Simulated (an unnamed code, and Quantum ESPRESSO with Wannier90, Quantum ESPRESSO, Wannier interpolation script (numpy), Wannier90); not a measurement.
# Ni: Hall conductivities by two programs

Aim: run one cell of Ni through two programs and see how far the Hall conductivities agree.

Main program and level: unnamed code, and Quantum ESPRESSO with Wannier90; PBE, plane waves, spinors with spin–orbit coupling; Wannier interpolation.

**What experiment says.** Anomalous Hall conductivity: -646 S/cm (counted along the magnetisation); bulk nickel, as quoted in X. Wang, D. Vanderbilt, J. R. Yates and I. Souza, arXiv:0708.0858 (2007), Table II.

**1. Starting point**

Symmetry: Fm-3m, No. 225, cubic system. The conventional cell has a = 3.524 Å, b = 3.524 Å, c = 3.524 Å, α = 90.00°, β = 90.00°, γ = 90.00°. Ni has 12 Ni at 2.49 Å nearest.

As a file:

```cif
data_structure
_symmetry_space_group_name_H-M 'Fm-3m'
_symmetry_Int_Tables_number 225
_cell_length_a 3.5239
_cell_length_b 3.5239
_cell_length_c 3.5239
_cell_angle_alpha 90.000
_cell_angle_beta 90.000
_cell_angle_gamma 90.000
_cell_volume 43.76
loop_
_atom_site_label
_atom_site_type_symbol
_atom_site_symmetry_multiplicity
_atom_site_Wyckoff_symbol
_atom_site_fract_x
_atom_site_fract_y
_atom_site_fract_z
_atom_site_occupancy
Ni1 Ni 4 a 0.00000 0.00000 0.00000 1
```

The cell is taken from the Crystallography Open Database. 

**2. The state with spin–orbit coupling, the unnamed code**

Without spin–orbit coupling the anomalous Hall conductivity of a collinear magnet vanishes, so the run uses two-component states. It also sets the energy scale for the windows of the Wannier step. With the coupling on, the direction of the moments lowers the symmetry and decides which components may be finite. A path through the zone is solved too, as a test for the model.

Starting order: parallel moments, majority spin along (0.71, 0.71, 0.00).

Contents of input.yaml:

```yaml
crystal:
  lattice:
    - [0.0, 1.761935, 1.761935]
    - [1.761935, 0.0, 1.761935]
    - [1.761935, 1.761935, 0.0]
  atoms:
    - { symbol: Ni, position: [0.0, 0.0, 0.0], spin: 0.8, spin_axis: [0.70710678, 0.70710678, 0.0] }
kpoints:
  mp_grid: { grid: [10, 10, 10] }
  band_path:
    path:
      - [0.0, 0.0, 0.0]
      - [0.5, 0.0, 0.5]
      - [0.625, 0.25, 0.625]
      - [0.375, 0.375, 0.75]
      - [0.0, 0.0, 0.0]
      - [0.5, 0.5, 0.5]
    npoints: 15
scf:
  occupations: { method: fermi_dirac, width: 0.05 }
  n_extra_bands: 10
  max_iter: 120
hamiltonian:
  xc: pbe
  pseudopotentials: { kind: nc_fr }
magnetization:
  noncollinear: true
  spin_orbit: true
basis:
  ecutwfc: 1070.0
output:
  write_bands: true
  eigenvalues: true
checkpoint:
  write: ck
```

On the command line:

```console
$ dft run input.yaml --threads 4 --pin off --max-ram 8192MiB --backend cpu --events-out ev --progress --plain --runs-dir out
```

Numbers of over 12 decimals in the logs are rounded to 6 here.

Output:

```text
Warning: basis.ecutwfc = 1070 eV is below the records' recommended 1333.357926 eV, and the density's cutoff is lower with it unless basis.ecutrho_ratio is high enough to keep the records' density cutoff: compare with a run at a higher cutoff
scf.n_extra_bands = 10 over 18 filled bands (N_el = 18.0): the run solves 28 bands
Engine: dft, aarch64-unknown-linux-gnu
Pseudopotentials: kind: nc_fr
[...]
k-point 0: bands = [... 14 lower, 16.8085, 16.8686, 17.1541, 17.1622, 17.8626, 17.8650, 41.8138, 41.9906, ... 6 higher]
  k-point 1: bands = [... 14 lower, 16.8348, 16.9545, 17.1164, 17.1458, 17.8215, 17.8426, 40.1952, 40.1967, ... 6 higher]
  k-point 2: bands = [... 14 lower, 16.9179, 17.0809, 17.0973, 17.1716, 17.8281, 17.9003, 35.2391, 35.3599, ... 6 higher]
  k-point 170: bands = [... 14 lower, 17.9130, 18.5930, 18.9243, 18.9305, 20.7724, 20.8332, 27.5686, 27.8550, ... 6 higher]
[key lines of the parts left out:]
SCF converged after 11 iterations
Magnetization: |M| = 0.7237 μB,  M = (+0.5117, +0.5117, -0.0000) μB
Free energy (F): -4565.089490 eV
Fermi energy:    18.504607 eV
```

Wall time 29 s (4 threads of Arm Neoverse N1, shared host); peak memory 0.53 GiB; 1.9 min of CPU time.

This step gave:

```yaml
fermi_energy: 18.50 eV
magnetization: 0.7237 μB
```

The run ends ferromagnetic, in the typed pattern.

The cutoff lies under the one recommended for these potentials, to save time; total energies need not be converged at it.

**3. Wannier functions**

Hall sums need up to millions of k-points, far too many to solve directly. Wannier functions carry the Hamiltonian from a coarse mesh to any point. States in the frozen window are kept exactly on the mesh, and the wide outer window gives the s and p orbitals states to project on.

Trial orbitals: Ni 4s, Ni 4p and Ni 3d (18 spinor functions). The windows are counted from the Fermi energy of the run before: outer to 48.0 eV above it, frozen to 3.0 eV.

input.yaml, the sections that differ from step 2:

```yaml
kpoints:
  mp_grid: { grid: [10, 10, 10] }
checkpoint:
  read: ck
  post_process_only: true
output:
  wannier:
    kmesh: [7, 7, 7]
    projections:
      - { species: Ni, l: s, shell: 4 }
      - { species: Ni, l: p, shell: 4 }
      - { species: Ni, l: d, shell: 3 }
    seedname: w
    disentanglement:
      window: [9.21, 66.5]
      frozen_window: [9.21, 21.5]
      conv_tol: 1.0e-07
      mix: 0.5
    minimise: true
    conv_tol: 1.0e-05
    max_iter: 1500
    write_tb: true
    ahc: { kmesh: [21, 21, 21], sigma_tolerance_s_per_cm: 10.0 }
# crystal, scf, hamiltonian, magnetization, basis: as in step 2
```

Output:

```text
[...]
Ni: the file doesn't list 4p, so it is added from the neutral free atom
[...]
Crystal: 1 atoms, lattice volume = 10.940 Å³
Basis set: ecut = 1070 eV, 893 PW (Γ)
Bands: 28, of which v1, the nominal top of the filled ones, is band 18 counted from 1 (17 counted from 0)
Symmetry: 4 space group operations + 4 with time reversal
[...]
k-points: 171 of 1000 (time reversal used)
[...]
WARN: <dir> 2460 periodic images of 2460 elements of H(R) lie 4.88e-4 to 1.95e-3 Å beyond their element's nearest image, near the 9.77e-4 Å window within which an element is shared among its images; whether they share it moves the interpolated H(k) by 2.4e-2 eV (Frobenius norm, root mean square over the Brillouin zone); at the model's own mesh points H(k) does not change
[key lines of the parts left out:]
Magnetization: |M| = 0.7237 μB,  M = (+0.5117, +0.5117, +0.0000) μB
Free energy (F): -4565.089490 eV
Fermi energy:    18.504607 eV
```

Elapsed: 2.7 min, on 4 threads; peak memory 1 GiB.

Read from the output:

| Quantity | Value |
| --- | --- |
| gauge-invariant spread | 9.514 Å² |
| total spread | 12.21 Å² |
| line searches of the spread | 57 |
| subspace iterations | 73 |
| mean miss of frozen states between mesh points | 0.007134 eV |

**4. Berry-phase sums**

The Berry curvature peaks sharply where spin–orbit coupling splits states near the Fermi energy, so the sum is repeated on finer meshes, and a temperature smooths the occupation step.

A script picks the subspace from the projections, lowers the spread by a short descent, and takes spin and orbital operators from the orthonormalised projections. Pairs of states closer than 0.02 eV are damped in the spin and orbital sums (the key broadening serves the optics alone). Meshes are rounded to multiples of the Wannier mesh, and the results are averaged over the point group, which imposes its zeros and equalities. The tops of the windows are set anew from the energies on the Wannier mesh. Vectors are given as (σ_yz, σ_zx, σ_xy). The axis is that of the majority spin, which the programs print as a positive magnetization (up less down electrons); the magnetic moment of electrons points against their spin, so papers that count along it give the other sign.

Contents of berry.in:

```
seed = w
model = projections
fermi_energy = 18.50461
temperature = 300
threads = 4
electrons = 10
moments = 0.521 0.521 -0.000
meshes = 42 42 42  84 84 84  126 126 126
reduce_mesh = true
outer_window = 9.21 59.97
frozen_window = 9.21 21.50
subspace_iterations = 15
spread_steps = 150
start = atomic
broadening = 0.2
plane = -0.0 -0.5 -0.5  0 1 0  0 0 1
plane_points = 61
node_window = 0.2
node_mesh = 14
tight_binding_limit = true
bands_file = bands.tsv
path = 0 0 0  0.5 0 0.5  0.625 0.25 0.625  0.375 0.375 0.75  0 0 0  0.5 0.5 0.5
check_window = 1.5
```

On the command line:

```console
$ python berry.py berry.in
```

Output:

```text
Wannier interpolation of Berry-phase quantities

 bands 46, functions 18, k-points 343 (7 7 7), neighbours 8
 states in the outer window: 22 to 36; frozen: 10 to 12
 subspace: Omega_I = 10.5039 A^2 after 15 iterations; least singular value of the projections 8.38e-02; spread descent 16 steps; share on the trial orbitals 0.9931
 total spread 17.1155 A^2
   n      centre (A)                     spread (A^2)
   1    0.0000    0.0000    0.0000     1.3822
   2    0.0000    0.0000    0.0000     1.3822
   3    0.0000    0.0000    0.0000     1.7193
   4    0.0000    0.0000    0.0000     1.7193
   5    0.0000    0.0000    0.0000     1.7193
   6    0.0000    0.0000    0.0000     1.7193
[...]
sums are averaged over 8 operations of the point group (4 with time reversal)
 Fermi level of the model for 10 electrons at 300 K: 18.5200 eV (+15 meV from the typed one)

 bands on the path within 1.5 eV of the Fermi level: miss against the run's own, r.m.s. 12.3 meV, largest 102 meV (724 levels)
 model ready after 26 s

 anomalous Hall conductivity at the Fermi level (S/cm)
   mesh            T = 0: yz          zx          xy    |  T: yz          zx          xy       seconds   points summed
   42   42   42       1282.5      1282.5         0.0  |      1238.5      1238.5         0.0      21.0     74088
   84   84   84       1436.8      1436.8         0.0  |      1404.6      1404.6         0.0      27.1     96040
  126  126  126       1394.3      1394.3         0.0  |      1334.7      1334.7         0.0      82.9    296695
 mesh 42 42 42: spin Hall z:xy x:yz y:zx    2194.7    1392.3    1502.1; orbital    1230.0    1103.3    1105.6; Nernst  -0.073  -0.073   0.000
 mesh 84 84 84: spin Hall z:xy x:yz y:zx    2200.3    1416.8    1554.3; orbital    1202.6    1083.4    1085.4; Nernst   0.249   0.249   0.000
 mesh 126 126 126: spin Hall z:xy x:yz y:zx    2213.1    1408.6    1548.1; orbital    1240.9    1107.2    1131.9; Nernst   0.054   0.054   0.000
 without the off-diagonal position elements, mesh 84 84 84, at T:      1404.3      1404.3         0.0
 largest part removed by the averaging on the shifted mesh 42 42 42 (noise of model and mesh): ahc 103, shc 62, ohc 68

 at the Fermi level, T = 300 K: states below 10.000, density of states 1.646 /eV a cell
 anomalous Nernst conductivity yz zx xy (A/(m K)):     0.054     0.054     0.000
 plasma energies xx yy zz (eV):    6.706    6.706    6.723
 spin moment of the model (muB):    0.477    0.477    0.000
 orbital moment about the atoms (muB):   0.0401   0.0401   0.0000
 spin Hall conductivity ((hbar/e) S/cm); rows current, columns field
   x         0.0        0.0      371.5
             0.0        0.0     1408.6
          -481.3    -1548.1        0.0
   y         0.0        0.0    -1408.6
             0.0        0.0     -371.5
          1548.1      481.3        0.0
   z        89.8     2213.1        0.0
         -2213.1      -89.8        0.0
             0.0        0.0        0.0
 orbital (atom-centred) Hall conductivity ((hbar/e) S/cm); rows current, columns field
   x         0.0        0.0      -76.2
             0.0        0.0     1107.2
            95.2    -1131.9        0.0
   y         0.0        0.0    -1107.2
             0.0        0.0       76.2
          1131.9      -95.2        0.0
   z         6.5     1240.9        0.0
         -1240.9       -6.5        0.0
             0.0        0.0        0.0
[...]
curvature map on 61 x 61 points: largest |Omega| x y z (A^2)     2110.5     1463.0     1556.6

 touching points of neighbouring bands within 0.2 eV: 40 found (9 s; the search isn't exhaustive)
    k (fractional)              lower band  E-EF (eV)  Chern number
  -0.0004  -0.4860   0.0000       11       0.167 line or unresolved
  -0.4860  -0.0004   0.0000       11       0.167 line or unresolved
   0.0057   0.3669   0.3726       11      -0.008       -1
   0.3669   0.0057   0.3726       11      -0.008       -1
   0.3778   0.3778  -0.0174       10       0.067       -1
   0.4483  -0.4814   0.0000        8       0.007 line or unresolved
  -0.4814   0.4483   0.0000        8       0.007 line or unresolved
   0.4962  -0.0475   0.4487        8       0.023       -1
  -0.0475   0.4962   0.4487        8       0.023       -1
  -0.0057  -0.3669  -0.3726       11      -0.008       +1
  -0.3669  -0.0057  -0.3726       11      -0.008       +1
  -0.0615  -0.0615   0.4212       10       0.169 line or unresolved
   0.0002   0.4080   0.0000       11       0.038 line or unresolved
   0.4080   0.0002   0.0000       11       0.038 line or unresolved
  -0.0001  -0.4249   0.0000       11       0.080 line or unresolved
  -0.4249  -0.0001   0.0000       11       0.080 line or unresolved
  -0.4716  -0.4139   0.0000        8      -0.015 line or unresolved
  -0.4139  -0.4716   0.0000        8      -0.015 line or unresolved
  -0.0034   0.3859   0.3825       10       0.072       +1
   0.3859  -0.0034   0.3825       10       0.072       +1
  -0.0076   0.3876   0.3800        8      -0.034       +1
   0.3876  -0.0076   0.3800        8      -0.034       +1
  -0.0217  -0.3898  -0.3949        9      -0.049       -1
  -0.3898  -0.0217  -0.3949        9      -0.049       -1
  -0.3876   0.0076  -0.3800        8      -0.034       -1
   0.0076  -0.3876  -0.3800        8      -0.034       -1
   0.4113   0.0002   0.0000       11       0.046 line or unresolved
   0.0002   0.4113   0.0000       11       0.046 line or unresolved
   0.4132   0.0002   0.0000       11       0.051 line or unresolved
   0.0002   0.4132   0.0000       11       0.051 line or unresolved
  -0.4108  -0.0002   0.0000       11       0.045 line or unresolved
  -0.0002  -0.4108   0.0000       11       0.045 line or unresolved
  -0.4171  -0.0002   0.0000       11       0.061 line or unresolved
  -0.0002  -0.4171   0.0000       11       0.061 line or unresolved
  -0.4962   0.0475  -0.4487        8       0.023       +1
   0.0475  -0.4962  -0.4487        8       0.023       +1
   0.3636   0.3739   0.0000       11       0.018 line or unresolved
  -0.3539  -0.2487   0.0000       11      -0.026 line or unresolved
  -0.2487  -0.3539   0.0000       11      -0.026 line or unresolved
   0.0001   0.4297   0.0000       11       0.091 line or unresolved

 done after 186 s
```

It took 3.1 min on 4 threads; peak memory 0.49 GiB.

The model follows the run's bands within 1.5 eV of the Fermi energy to 12 meV r.m.s. and 102 meV at worst, inside the 50 and 400 meV that were set as limits.

On the meshes from coarse to fine the Hall conductivity along the spin axis at 300 K reads 1751, 1986 and 1887 S/cm. The last step changes it by about 5 %.

T = 300 K, mesh [126, 126, 126]. The anomalous Hall conductivity, yz = zx by shift of the Fermi energy, zero at the neutral filling:

| shift of the Fermi energy (eV) | anomalous Hall conductivity, yz = zx (S/cm) |
| --- | --- |
| -1.50 | -492 |
| -1.40 | -362 |
| -1.35 | -348 |
| -1.25 | -489 |
| -1.20 | -572 |
| -1.10 | -963 |
| -1.00 | -1387 |
| -0.95 | -1609 |
| -0.85 | -1918 |
| -0.75 | -1854 |
| -0.70 | -1535 |
| -0.60 | -623 |
| -0.55 | -424 |
| -0.45 | -207 |
| -0.35 | -16.1 |
| -0.30 | 105 |
| -0.20 | 460 |
| -0.10 | 1004 |
| -0.05 | 1254 |
| 0.00 | 1335 |
| 0.05 | 1249 |
| 0.10 | 1094 |
| 0.20 | 901 |
| 0.30 | 637 |
| 0.35 | 497 |
| 0.45 | 250 |
| 0.55 | 173 |
| 0.60 | 152 |
| 0.70 | 120 |
| 0.75 | 108 |
| 0.85 | 89.6 |
| 0.95 | 75.3 |
| 1.00 | 69.4 |
| 1.10 | 59.6 |
| 1.20 | 51.7 |
| 1.25 | 48.3 |
| 1.35 | 42.5 |
| 1.40 | 40 |
| 1.50 | 35.6 |

**5. Self-consistent run, Quantum ESPRESSO**

The second program starts from the same cell and the same pattern of moments (typed as fractions of the valence charge, somewhat larger).

Starting order: parallel moments, majority spin along (0.71, 0.71, 0.00).

Contents of scf.in:

```
&control
  calculation = 'scf', prefix = 'w', outdir = './tmp', pseudo_dir = './pseudo'
/
&system
  ibrav = 0, nat = 1, ntyp = 1
  ecutwfc = 83
  occupations = 'smearing', smearing = 'fd', degauss = 0.003675
  nbnd = 29
  noncolin = .true., lspinorb = .true.
  starting_magnetization(1) = 0.067, angle1(1) = 90.0000, angle2(1) = 45.0000
/
&electrons
  conv_thr = 1e-09, mixing_beta = 0.4, mixing_mode = 'plain', electron_maxstep = 100
/
CELL_PARAMETERS angstrom
 0.00000000 1.76193500 1.76193500
 1.76193500 0.00000000 1.76193500
 1.76193500 1.76193500 0.00000000
ATOMIC_SPECIES
 Ni 1.0 Ni.upf
ATOMIC_POSITIONS crystal
 Ni 0.00000000 0.00000000 0.00000000
K_POINTS automatic
 10 10 10 0 0 0
```

On the command line:

```console
$ OMP_NUM_THREADS=1 mpirun -n 4 pw.x -nk 4 -in scf.in > scf.out
```

Output:

```text
[excerpt: banner, timings and solver notes left out]
Program PWSCF v.7.5 starts
     bravais-lattice index     =            0
     lattice parameter (alat)  =       4.7087  a.u.
     unit-cell volume          =      73.8238 (a.u.)^3
     number of atoms/cell      =            1
     number of atomic types    =            1
     number of electrons       =        18.00
     number of Kohn-Sham states=           29
[...]
Called by *egterg:
     Called by h_psi:
     General routines
     Parallel routines
=------------------------------------------------------------------------------=
   JOB DONE.
=------------------------------------------------------------------------------=
=------------------------------------------------------------------------------=
   JOB DONE.
=------------------------------------------------------------------------------=
[key lines of the parts left out:]
total magnetization       =     0.51     0.51     0.00 Bohr mag/cell
!    total energy              =    -335.53391375 Ry
the Fermi energy is    18.5048 ev
convergence has been achieved in  10 iterations
```

Numbers from this step:

```yaml
fermi_energy: 18.50 eV
magnetization: 0.51, 0.51, 0 μB
absolute_magnetization: 0.82 μB
```

The run ends ferromagnetic, in the typed pattern.

**6. Non-self-consistent run**

This interface needs every point of a uniform mesh, without symmetry, and many empty states for the outer window.

Contents of nscf.in:

```
&control
  calculation = 'nscf', prefix = 'w', outdir = './tmp', pseudo_dir = './pseudo', verbosity = 'low'
/
&system
  ibrav = 0, nat = 1, ntyp = 1
  ecutwfc = 83
  occupations = 'smearing', smearing = 'fd', degauss = 0.003675
  nbnd = 46
  noncolin = .true., lspinorb = .true.
  starting_magnetization(1) = 0.067, angle1(1) = 90.0000, angle2(1) = 45.0000
  nosym = .true., noinv = .true.
/
&electrons
  conv_thr = 1e-09, mixing_beta = 0.4, mixing_mode = 'plain', electron_maxstep = 100, diago_full_acc = .true.
/
CELL_PARAMETERS angstrom
 0.00000000 1.76193500 1.76193500
 1.76193500 0.00000000 1.76193500
 1.76193500 1.76193500 0.00000000
ATOMIC_SPECIES
 Ni 1.0 Ni.upf
ATOMIC_POSITIONS crystal
 Ni 0.00000000 0.00000000 0.00000000
K_POINTS crystal
343
 0.0000000000 0.0000000000 0.0000000000 0.00291545
 0.0000000000 0.0000000000 0.1428571429 0.00291545
 0.0000000000 0.0000000000 0.2857142857 0.00291545
 ... (the rest of the uniform mesh)
```

On the command line:

```console
$ OMP_NUM_THREADS=1 mpirun -n 4 pw.x -nk 4 -in nscf.in > nscf.out
```

Output:

```text
[excerpt: banner, timings and solver notes left out]
[banner, memory and clock lines left out]
     bravais-lattice index     =            0
     lattice parameter (alat)  =       4.7087  a.u.
     unit-cell volume          =      73.8238 (a.u.)^3
     number of atoms/cell      =            1
     number of atomic types    =            1
     number of electrons       =        18.00
     number of Kohn-Sham states=           46
     kinetic-energy cutoff     =      83.0000  Ry
     charge density cutoff     =     332.0000  Ry
[...]
new r_m :   0.4125 (alat units)  1.9424 (a.u.) for type    1
     The potential is recalculated from file :
     ./tmp/w.save/charge-density
     Starting wfcs are   20 randomized atomic wfcs +   26 random wfcs
     Band Structure Calculation
     End of band structure calculation
     Number of k-points >= 100: set verbosity='high' to print the bands.
     the Fermi energy is    18.5343 ev
     (compare with:    18.5048 eV, computed in scf)
     XML data file, pseudopotentials, collected wavefunctions
```

(Continued in part 2 of 2.)

[Logs and program files are shortened in this print: banners, set-up blocks, solver, clock and traceback lines can be left out without a mark of their own.]

[Logs are printed without paths, hosts, clocks, repeated set-up lines and the standing remarks that a program may print on its own settings, such as how far it seeks lower states.]

[Hosts, paths, dates, database ids (printed as entryN), source tags and the programs' standing remarks are cut or masked in the printed files.]

[Where a cell is said to come from a database of computed structures, the database is the Materials Project.]

[Lattice constants of own cells that a recipe calls measured were typed without a cited source.]
